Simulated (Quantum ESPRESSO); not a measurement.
# Collinear magnetic orders of EuSi2 with Quantum ESPRESSO

Wanted: the moments of EuSi2 and the energy of each order that was tried.

Method: PBE; plane waves with SSSP 1.3 efficiency PBE potentials, no spin-orbit coupling, in Quantum ESPRESSO 7.5.

### Step 1. Starting point

The structure is hexagonal, space group P6/mmm (No. 191). Conventional cell: a = 4.052 Å, b = 4.052 Å, c = 4.482 Å, α = 90.00°, β = 90.00°, γ = 120.00°. Eu has 12 Si at 3.24 Å nearest. Si has 3 Si at 2.34 Å and 6 Eu at 3.24 Å nearest. Farther neighbours are not listed.

Structure file:

```
CELL_PARAMETERS angstrom
4.05200 0.00000 0.00000
-2.02600 3.50913 0.00000
0.00000 0.00000 4.48200
ATOMIC_POSITIONS crystal
Eu 0.00000 0.00000 0.00000
Si 0.33333 0.66667 0.50000
Si 0.66667 0.33333 0.50000
```

The cell comes from the Crystallography Open Database.

### Step 2. Start 1: ferro +

The signs are those of the starting moments on the seeded atoms, the atoms that are given a moment.

ASE passes magmoms on as starting_magnetization. pw.x reads values of 1 or more as Bohr magnetons; where all are smaller, it reads them as fractions of the valence charge.

pw.py

```python
from ase import Atoms
from ase.calculators.espresso import Espresso, EspressoProfile

atoms = Atoms(['Eu', 'Si', 'Si'],
    cell=[[4.052, 0.0, 0.0],
         [-2.026, 3.50913494, 0.0],
         [0.0, 0.0, 4.482]],
    scaled_positions=[[0.0, 0.0, 0.0],
         [0.33333333, 0.66666667, 0.5],
         [0.66666667, 0.33333333, 0.5]],
    pbc=True,
    magmoms=[7.0, 0.0, 0.0])
input_data = {
    'control': {'calculation': 'scf', 'prefix': 'pwscf', 'outdir': './tmp', 'disk_io': 'nowf'},
    'system': {'ecutwfc': 50.0, 'ecutrho': 400.0, 'nbnd': 23, 'occupations': 'smearing', 'smearing': 'fd', 'degauss': 0.00367493, 'nspin': 2},
    'electrons': {'conv_thr': 6e-09, 'electron_maxstep': 150, 'mixing_beta': 0.3},
}
atoms.calc = Espresso(
    profile=EspressoProfile(command='mpirun -n 4 pw.x -nk 4', pseudo_dir='pseudo'),
    pseudopotentials={'Eu': 'Eu.paw.z_17.atompaw.wentzcovitch.v1.2.upf', 'Si': 'Si.pbe-n-rrkjus_psl.1.0.0.UPF'},
    input_data=input_data,
    kpts=(8, 8, 8),
    koffset=(0, 0, 0))
atoms.get_potential_energy()
energy = atoms.calc.results['free_energy']
print(f'free energy: {energy:.6f} eV')
print('site moments (muB):', atoms.get_magnetic_moments().round(3))
```

Started as:

```sh
$ OMP_NUM_THREADS=1 python3 pw.py > pw.log
```

What it wrote:

```text
free energy: -9054.485588 eV
site moments (muB): [ 6.645 -0.017 -0.017]

--- espresso.pwo ---
Program PWSCF v.7.5 starts

Warning: card &CELL ignored
Warning: card &FCP ignored
Warning: card &RISM ignored

     file Eu.paw.z_17.atompaw.wentzcovitch.v1.2.upf: wavefunction(s)  6S 0P 5D 0D 4F 0F renormalized
     Message from routine setup:
     using ibrav=0 with symmetry is DISCOURAGED, use correct ibrav instead

     K-points division:     npool     =       4
     Subspace diagonalization in iterative solution of the eigenvalue problem:

     G-vector sticks info
     --------------------
     sticks:   dense  smooth     PW     G-vecs:    dense   smooth      PW
     Sum        1627     805    241                58079    20583    3309

     Using Slab Decomposition

     bravais-lattice index     =            0
     lattice parameter (alat)  =       7.6572  a.u.
     unit-cell volume          =     430.0688 (a.u.)^3
     number of atoms/cell      =            3
     number of atomic types    =            2
     number of electrons       =        25.00
     number of Kohn-Sham states=           23
     kinetic-energy cutoff     =      50.0000  Ry
     charge density cutoff     =     400.0000  Ry
     scf convergence threshold =      6.0E-09
     mixing beta               =       0.3000
     number of iterations used =            8  plain     mixing
     Exchange-correlation= PBE
                           (   1   4   3   4   0   0   0)

     celldm(1)=   7.657170  celldm(2)=   0.000000  celldm(3)=   0.000000
     celldm(4)=   0.000000  celldm(5)=   0.000000  celldm(6)=   0.000000

     crystal axes: (cart. coord. in units of alat)
               a(1) = (   1.000000   0.000000   0.000000 )
               a(2) = (  -0.500000   0.866025   0.000000 )
               a(3) = (   0.000000   0.000000   1.106120 )

     reciprocal axes: (cart. coord. in units 2 pi/alat)
               b(1) = (  1.000000  0.577350 -0.000000 )
               b(2) = (  0.000000  1.154701  0.000000 )
               b(3) = (  0.000000 -0.000000  0.904061 )

     PseudoPot. # 1 for Eu read from file:
     Eu.paw.z_17.atompaw.wentzcovitch.v1.2.upf
     Pseudo is Projector augmented-wave + core cor, Zval = 17.0
     Generated using ATOMPAW code
     Shape of augmentation charge: BESSEL
     Using radial grid of 1109 points,  8 beta functions with:
                l(1) =   0
                l(2) =   0
                l(3) =   1
                l(4) =   1
                l(5) =   2
                l(6) =   2
                l(7) =   3
                l(8) =   3
     Q(r) pseudized with 0 coefficients

     PseudoPot. # 2 for Si read from file:
     Si.pbe-n-rrkjus_psl.1.0.0.UPF
     Pseudo is Ultrasoft + core correction, Zval =  4.0
     Generated using "atomic" code by A. Dal Corso  v.5.1
     Using radial grid of 1141 points,  6 beta functions with:
                l(1) =   0
                l(2) =   0
                l(3) =   1
                l(4) =   1
                l(5) =   2
                l(6) =   2
     Q(r) pseudized with 0 coefficients

     atomic species   valence    mass     pseudopotential
     Eu               17.00   151.96400     Eu( 1.00)
     Si                4.00    28.08500     Si( 1.00)

     Starting magnetic structure
     atomic species   magnetization
     Eu              0.412
     Si              0.000

     24 Sym. Ops., with inversion, found

   Cartesian axes

     site n.     atom                  positions (alat units)
         1        Eu     tau(   1) = (   0.0000000   0.0000000   0.0000000  )
         2        Si     tau(   2) = (  -0.0000000   0.5773503   0.5530602  )
         3        Si     tau(   3) = (   0.5000000   0.2886751   0.5530602  )

     number of k points=    50  Fermi-Dirac smearing, width (Ry)=  0.0037
                       cart. coord. in units 2pi/alat
        k(    1) = (   0.0000000   0.0000000   0.0000000), wk =   0.0019531
        k(    2) = (   0.0000000   0.0000000   0.1130076), wk =   0.0039062
        k(    3) = (   0.0000000   0.0000000   0.2260152), wk =   0.0039062
        k(    4) = (   0.0000000   0.0000000   0.3390228), wk =   0.0039062
        k(    5) = (   0.0000000   0.0000000  -0.4520303), wk =   0.0019531
        [... 45 further k-points ...]

     Dense  grid:    58079 G-vectors     FFT dimensions: (  50,  50,  54)

     Smooth grid:    20583 G-vectors     FFT dimensions: (  36,  36,  40)

     Generating pointlists ...
     new r_m :   0.3298 (alat units)  2.5253 (a.u.) for type    1
     new r_m :   0.2382 (alat units)  1.8236 (a.u.) for type    2

     Initial potential from superposition of free atoms

     starting charge      24.9942, renormalised to      25.0000
     Starting wfcs are   40 randomized atomic wfcs
     Checking if some PAW data can be deallocated...

     Self-consistent Calculation

     iteration #  1     ecut=    50.00 Ry     beta= 0.30
     Davidson diagonalization with overlap
     ethr =  1.00E-02,  avg # of iterations =  4.0

     total energy              =    -664.99565933 Ry
     estimated scf accuracy    <       0.86424283 Ry

     total magnetization       =     6.93 Bohr mag/cell
     absolute magnetization    =     7.09 Bohr mag/cell

     iteration #  2     ecut=    50.00 Ry     beta= 0.30
     Davidson diagonalization with overlap
     ethr =  3.46E-03,  avg # of iterations =  3.0

     total energy              =    -664.20608092 Ry
     estimated scf accuracy    <      12.07110643 Ry

     total magnetization       =     3.04 Bohr mag/cell
     absolute magnetization    =     3.18 Bohr mag/cell

     iteration #  3     ecut=    50.00 Ry     beta= 0.30
     Davidson diagonalization with overlap
     ethr =  3.46E-03,  avg # of iterations =  2.0

     total energy              =    -665.47741598 Ry
     estimated scf accuracy    <       0.27357341 Ry

     total magnetization       =     7.22 Bohr mag/cell
     absolute magnetization    =     7.33 Bohr mag/cell

     [... further iterations left out ...]

     iteration # 11     ecut=    50.00 Ry     beta= 0.30
     Davidson diagonalization with overlap
     ethr =  1.18E-09,  avg # of iterations =  3.8

     total energy              =    -665.49247414 Ry
     estimated scf accuracy    <       0.00000055 Ry

     total magnetization       =     6.80 Bohr mag/cell
     absolute magnetization    =     6.89 Bohr mag/cell

     iteration # 12     ecut=    50.00 Ry     beta= 0.30
     Davidson diagonalization with overlap
     ethr =  1.18E-09,  avg # of iterations =  1.9

     total energy              =    -665.49247418 Ry
     estimated scf accuracy    <       0.00000010 Ry

     total magnetization       =     6.80 Bohr mag/cell
     absolute magnetization    =     6.89 Bohr mag/cell

     iteration # 13     ecut=    50.00 Ry     beta= 0.30
     Davidson diagonalization with overlap
     ethr =  4.14E-10,  avg # of iterations =  3.0

     total energy              =    -665.49247423 Ry
     estimated scf accuracy    <       0.00000004 Ry

     total magnetization       =     6.80 Bohr mag/cell
     absolute magnetization    =     6.89 Bohr mag/cell

     iteration # 14     ecut=    50.00 Ry     beta= 0.30
     Davidson diagonalization with overlap
     ethr =  1.46E-10,  avg # of iterations =  2.0

     Magnetic moment per site  (integrated on atomic sphere of radius R)
     atom   1 (R=0.330)  charge= 15.0653  magn=  6.6452
     atom   2 (R=0.238)  charge=  1.7740  magn= -0.0172
     atom   3 (R=0.238)  charge=  1.7740  magn= -0.0172

     End of self-consistent calculation

     Number of k-points >= 100: set verbosity='high' to print the bands.

     the Fermi energy is    10.8328 ev

!    total energy              =    -665.49247424 Ry
     estimated scf accuracy    <          2.2E-10 Ry
     smearing contrib. (-TS)   =      -0.00126420 Ry
     internal energy E=F+TS    =    -665.49121004 Ry

     The total energy is F=E-TS. E is the sum of the following terms:
     one-electron contribution =     -87.00520187 Ry
     hartree contribution      =      60.77583519 Ry
     xc contribution           =     -33.62878872 Ry
     ewald contribution        =    -148.67490830 Ry
     one-center paw contrib.   =    -456.95814634 Ry

     total magnetization       =     6.80 Bohr mag/cell
     absolute magnetization    =     6.89 Bohr mag/cell

     convergence has been achieved in  14 iterations

=------------------------------------------------------------------------------=
   JOB DONE.
=------------------------------------------------------------------------------=
```

Elapsed: 45 s, on 4 MPI ranks of Intel Xeon Platinum 8488C (Sapphire Rapids), shared host; peak memory 1 GiB; 2.9 min of CPU time.

Spin moment in the atom's sphere by atom:

```
atom  spin moment in the atom's sphere (μB)
 Eu1                                   6.65
 Si2                                  -0.02
 Si3                                  -0.02
```

Numbers from this step:

| Property | Result |
| --- | --- |
| smearing term TS | 0.01720 eV |
| magnetization | 6.798 μB |
| absolute magnetization | 6.89 μB |
| final state | ferromagnetic |

### Step 3. Run 2 (antiferro q=(0,0,1/2) +−)

This order needs a doubled cell of 6 atoms. The wavevector q is in fractions of the reciprocal vectors of the crystal's primitive cell, as the cells of these inputs are built from it; moments change sign between cells as cos(2π q·R).

pw.py

```python
from ase import Atoms
from ase.calculators.espresso import Espresso, EspressoProfile

atoms = Atoms(['Eu', 'Eu', 'Si', 'Si', 'Si', 'Si'],
    cell=[[4.052, 0.0, 0.0],
         [-2.026, 3.50913494, 0.0],
         [0.0, 0.0, 8.964]],
    scaled_positions=[[0.0, 0.0, 0.0],
         [0.0, 0.0, 0.5],
         [0.33333333, 0.66666667, 0.25],
         [0.33333333, 0.66666667, 0.75],
         [0.66666667, 0.33333333, 0.25],
         [0.66666667, 0.33333333, 0.75]],
    pbc=True,
    magmoms=[7.0, -7.0, 0.0, 0.0, 0.0, 0.0])
input_data = {
    'control': {'calculation': 'scf', 'prefix': 'pwscf', 'outdir': './tmp', 'disk_io': 'nowf'},
    'system': {'ecutwfc': 50.0, 'ecutrho': 400.0, 'nbnd': 35, 'occupations': 'smearing', 'smearing': 'fd', 'degauss': 0.00367493, 'nspin': 2},
    'electrons': {'conv_thr': 1.2e-08, 'electron_maxstep': 150, 'mixing_beta': 0.3},
}
atoms.calc = Espresso(
    profile=EspressoProfile(command='mpirun -n 4 pw.x -nk 4', pseudo_dir='pseudo'),
    pseudopotentials={'Eu': 'Eu.paw.z_17.atompaw.wentzcovitch.v1.2.upf', 'Si': 'Si.pbe-n-rrkjus_psl.1.0.0.UPF'},
    input_data=input_data,
    kpts=(8, 8, 4),
    koffset=(0, 0, 0))
atoms.get_potential_energy()
energy = atoms.calc.results['free_energy']
print(f'free energy: {energy:.6f} eV')
print('site moments (muB):', atoms.get_magnetic_moments().round(3))
```

espresso.pwi

```
&CONTROL
   calculation      = 'scf'
   outdir           = './tmp'
   prefix           = 'pwscf'
   disk_io          = 'nowf'
   pseudo_dir       = 'pseudo'
/
&SYSTEM
   nbnd             = 35
   ecutwfc          = 50.0
   ecutrho          = 400.0
   occupations      = 'smearing'
   degauss          = 0.00367493
   smearing         = 'fd'
   nspin            = 2
   starting_magnetization(1) = 7.0
   starting_magnetization(2) = -7.0
   starting_magnetization(3) = 0.0
   ntyp             = 3
   nat              = 6
   ibrav            = 0
/
&ELECTRONS
   electron_maxstep = 150
   conv_thr         = 1.2e-08
   mixing_beta      = 0.3
/
&IONS
/
&CELL
/
&FCP
/
&RISM
/
ATOMIC_SPECIES
Eu  151.964 Eu.paw.z_17.atompaw.wentzcovitch.v1.2.upf
Eu1 151.964 Eu.paw.z_17.atompaw.wentzcovitch.v1.2.upf
Si  28.085 Si.pbe-n-rrkjus_psl.1.0.0.UPF

K_POINTS automatic
8 8 4  0 0 0

CELL_PARAMETERS angstrom
4.05200000000000 0.00000000000000 0.00000000000000
-2.02600000000000 3.50913494000000 0.00000000000000
0.00000000000000 0.00000000000000 8.96400000000000

ATOMIC_POSITIONS angstrom
Eu  0.0000000000 0.0000000000 0.0000000000  
Eu1 0.0000000000 0.0000000000 4.4820000000  
Si  -0.0000000203 2.3394233050 2.2410000000  
Si  -0.0000000203 2.3394233050 6.7230000000  
Si  2.0260000203 1.1697116350 2.2410000000  
Si  2.0260000203 1.1697116350 6.7230000000
```

Started as:

```sh
$ OMP_NUM_THREADS=1 python3 pw.py > pw.log
```

What it wrote:

```text
[banner, memory and clock lines left out]
free energy: -18108.999490 eV
site moments (muB): [ 6.668 -6.668  0.     0.     0.     0.   ]

--- espresso.pwo ---
Program PWSCF v.7.5 starts

Warning: card &CELL ignored
Warning: card &FCP ignored
Warning: card &RISM ignored

     file Eu.paw.z_17.atompaw.wentzcovitch.v1.2.upf: wavefunction(s)  6S 0P 5D 0D 4F 0F renormalized
     file Eu.paw.z_17.atompaw.wentzcovitch.v1.2.upf: wavefunction(s)  6S 0P 5D 0D 4F 0F renormalized
     Message from routine setup:
     using ibrav=0 with symmetry is DISCOURAGED, use correct ibrav instead

     bravais-lattice index     =            0
     lattice parameter (alat)  =       7.6572  a.u.
     unit-cell volume          =     860.1376 (a.u.)^3
     number of atoms/cell      =            6
     number of atomic types    =            3
     number of electrons       =        50.00
     number of Kohn-Sham states=           35
     kinetic-energy cutoff     =      50.0000  Ry
     charge density cutoff     =     400.0000  Ry
     scf convergence threshold =      1.2E-08
     mixing beta               =       0.3000
     number of iterations used =            8  plain     mixing
     Exchange-correlation= PBE
                           (   1   4   3   4   0   0   0)

     celldm(1)=   7.657170  celldm(2)=   0.000000  celldm(3)=   0.000000
     celldm(4)=   0.000000  celldm(5)=   0.000000  celldm(6)=   0.000000

     crystal axes: (cart. coord. in units of alat)
               a(1) = (   1.000000   0.000000   0.000000 )
               a(2) = (  -0.500000   0.866025   0.000000 )
               a(3) = (   0.000000   0.000000   2.212241 )

     reciprocal axes: (cart. coord. in units 2 pi/alat)
               b(1) = (  1.000000  0.577350 -0.000000 )
               b(2) = (  0.000000  1.154701  0.000000 )
               b(3) = (  0.000000 -0.000000  0.452030 )

     PseudoPot. # 1 for Eu read from file:
     Eu.paw.z_17.atompaw.wentzcovitch.v1.2.upf
     Pseudo is Projector augmented-wave + core cor, Zval = 17.0

     PseudoPot. # 2 for Eu read from file:
     Eu.paw.z_17.atompaw.wentzcovitch.v1.2.upf
     Pseudo is Projector augmented-wave + core cor, Zval = 17.0

     PseudoPot. # 3 for Si read from file:
     Si.pbe-n-rrkjus_psl.1.0.0.UPF
     Pseudo is Ultrasoft + core correction, Zval =  4.0

     atomic species   valence    mass     pseudopotential
     Eu               17.00   151.96400     Eu( 1.00)
     Eu1              17.00   151.96400     Eu( 1.00)
     Si                4.00    28.08500     Si( 1.00)

     Starting magnetic structure
     atomic species   magnetization
     Eu              0.412
     Eu1            -0.412
     Si              0.000

     24 Sym. Ops., with inversion, found

   Cartesian axes

     site n.     atom                  positions (alat units)
         1        Eu     tau(   1) = (   0.0000000   0.0000000   0.0000000  )
         2        Eu1    tau(   2) = (   0.0000000   0.0000000   1.1061204  )
         3        Si     tau(   3) = (  -0.0000000   0.5773503   0.5530602  )
         4        Si     tau(   4) = (  -0.0000000   0.5773503   1.6591807  )
         5        Si     tau(   5) = (   0.5000000   0.2886751   0.5530602  )
         6        Si     tau(   6) = (   0.5000000   0.2886751   1.6591807  )

     number of k points=    30  Fermi-Dirac smearing, width (Ry)=  0.0037
                       cart. coord. in units 2pi/alat
        k(    1) = (   0.0000000   0.0000000   0.0000000), wk =   0.0039062
        k(    2) = (   0.0000000   0.0000000   0.1130076), wk =   0.0078125
        k(    3) = (   0.0000000   0.0000000  -0.2260152), wk =   0.0039062
        k(    4) = (   0.0000000   0.1443376   0.0000000), wk =   0.0234375
        k(    5) = (   0.0000000   0.1443376   0.1130076), wk =   0.0468750
        [... 25 further k-points ...]

     Dense  grid:   116249 G-vectors     FFT dimensions: (  50,  50, 108)

     Smooth grid:    41033 G-vectors     FFT dimensions: (  36,  36,  80)

     Generating pointlists ...
     new r_m :   0.3298 (alat units)  2.5253 (a.u.) for type    1
     new r_m :   0.3298 (alat units)  2.5253 (a.u.) for type    2
     new r_m :   0.2382 (alat units)  1.8236 (a.u.) for type    3

     Initial potential from superposition of free atoms

     starting charge      49.9883, renormalised to      50.0000
     Starting wfcs are   80 randomized atomic wfcs
     Checking if some PAW data can be deallocated...

     Self-consistent Calculation

     iteration #  1     ecut=    50.00 Ry     beta= 0.30
     Davidson diagonalization with overlap
     ethr =  1.00E-02,  avg # of iterations =  2.1

     total energy              =   -1330.04165892 Ry
     estimated scf accuracy    <       1.66109235 Ry

     total magnetization       =    -0.46 Bohr mag/cell
     absolute magnetization    =    14.40 Bohr mag/cell

     iteration #  2     ecut=    50.00 Ry     beta= 0.30
     Davidson diagonalization with overlap
     ethr =  3.32E-03,  avg # of iterations = 10.2

     total energy              =   -1328.90955397 Ry
     estimated scf accuracy    <      35.61951418 Ry

     total magnetization       =    -6.56 Bohr mag/cell
     absolute magnetization    =     8.58 Bohr mag/cell

     [... further iterations left out ...]

     iteration # 18     ecut=    50.00 Ry     beta= 0.30
     Davidson diagonalization with overlap
     ethr =  1.83E-10,  avg # of iterations =  5.1

     total energy              =   -1330.98702950 Ry
     estimated scf accuracy    <       0.00000015 Ry

     total magnetization       =     0.00 Bohr mag/cell
     absolute magnetization    =    13.90 Bohr mag/cell

     iteration # 19     ecut=    50.00 Ry     beta= 0.30
     Davidson diagonalization with overlap
     ethr =  1.83E-10,  avg # of iterations =  1.6

     Magnetic moment per site  (integrated on atomic sphere of radius R)
     atom   1 (R=0.330)  charge= 15.0668  magn=  6.6679
     atom   2 (R=0.330)  charge= 15.0667  magn= -6.6678
     atom   3 (R=0.238)  charge=  1.7736  magn=  0.0000
     atom   4 (R=0.238)  charge=  1.7736  magn=  0.0000
     atom   5 (R=0.238)  charge=  1.7736  magn=  0.0000
     atom   6 (R=0.238)  charge=  1.7736  magn=  0.0000

     End of self-consistent calculation

     [... lines left out ...]
     the Fermi energy is    10.7994 ev

!    total energy              =   -1330.98702951 Ry
     estimated scf accuracy    <       0.00000001 Ry
     smearing contrib. (-TS)   =      -0.00281195 Ry
     internal energy E=F+TS    =   -1330.98421756 Ry

     The total energy is F=E-TS. E is the sum of the following terms:
     one-electron contribution =    -174.01309453 Ry
     hartree contribution      =     121.55910894 Ry
     xc contribution           =     -67.26020823 Ry
     ewald contribution        =    -297.34981660 Ry
     one-center paw contrib.   =    -913.92020713 Ry

     total magnetization       =     0.00 Bohr mag/cell
     absolute magnetization    =    13.90 Bohr mag/cell

     convergence has been achieved in  19 iterations
```

Wall time 2.8 min (4 MPI ranks); peak memory 1.8 GiB.

Spin moment in the atom's sphere by atom:

```
atom  spin moment in the atom's sphere (μB)
 Eu1                                   6.67
 Eu2                                  -6.67
 Si3                                   0.00
 Si4                                   0.00
 Si5                                   0.00
 Si6                                   0.00
```

Read from the output:

| Property | Result |
| --- | --- |
| smearing term TS | 0.03826 eV |
| magnetization | 0 μB |
| absolute magnetization | 13.89 μB |
| final state | antiferromagnetic |

(Continued in part 2 of 2.)

[Logs and program files are shortened in this print: banners, set-up blocks, solver, clock and traceback lines can be left out without a mark of their own.]

[Logs are printed without paths, hosts, clocks, repeated set-up lines and the standing remarks that a program may print on its own settings, such as how far it seeks lower states.]

[Hosts, paths, dates, database ids (printed as entryN), source tags and the programs' standing remarks are cut or masked in the printed files.]

[Where a cell is said to come from a database of computed structures, the database is the Materials Project.]
